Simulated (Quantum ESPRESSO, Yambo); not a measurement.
GaN (F-43m), treated twice.

```xyz
2
Lattice="0.0000 2.2535 2.2535 2.2535 0.0000 2.2535 2.2535 2.2535 0.0000" Properties=species:S:1:pos:R:3 pbc="T T T"
Ga    0.0000    0.0000    0.0000
N     3.3803    3.3803    3.3803
```

The cell and positions are those that the Materials Project relaxed with its own functionals (PBE, PBE+U or r2SCAN), kept fixed. This is not the form that GaN usually takes at ambient conditions.

The first (Yambo, G0W0 on PBE, norm-conserving files, 6×6×6 mesh, 68 bands, screening to 142.9 eV, Godby-Needs plasmon pole) moved the gap on the mesh from 1.76 eV to 2.03 eV.

Question: What gap does the second give (Yambo, one-shot Hartree-Fock on PBE, norm-conserving files, 6×6×6 mesh, 68 bands, static)?

8.43 eV, that is +6.40 eV from the first. Without screening, exchange opens the gap far too much.

The norm-conserving file of at least one element keeps a d shell over frozen s and p shells of the same row. Exchange with those shells is missing from the self-energy, an error of 0.3 to 0.9 eV in cases checked, whose sign depends on which edge lies on those atoms.

The many-body steps are scalar-relativistic: spin-orbit coupling is not in them.

Wall times in the study that this comes from, which may hold more runs than are used here (GaN, 2 atoms, cutoff 72 Ry), all on 4 MPI ranks of Arm Neoverse V1, shared host:

| program | run | level | k-mesh | bands | screening cutoff | frequencies | wall time |
| --- | --- | --- | --- | --- | --- | --- | --- |
| Quantum ESPRESSO's pw.x | SCF | PBE | 8×8×8 | – | – | – | 4.5 s |
| Quantum ESPRESSO's pw.x | states at fixed density | PBE | 6×6×6 | 155 | – | – | 9.8 s |

Each time is that of one step. Some steps read the files of earlier runs, which need not all be listed here.

[Paths, hosts, dates, memory and timing lines, banners, echoed tables and standing remarks are left out of the program output.]

[Logs are printed without paths, hosts, clocks, repeated set-up lines and the standing remarks that a program may print on its own settings, such as how far it seeks lower states.]

[Runs of the session that timed out or met a known fault of the program may be left out.]

[Hosts, paths, dates, database ids (printed as entryN), source tags and the programs' standing remarks are cut or masked in the printed files.]

[This study's Quantum ESPRESSO runs used version 7.5.]
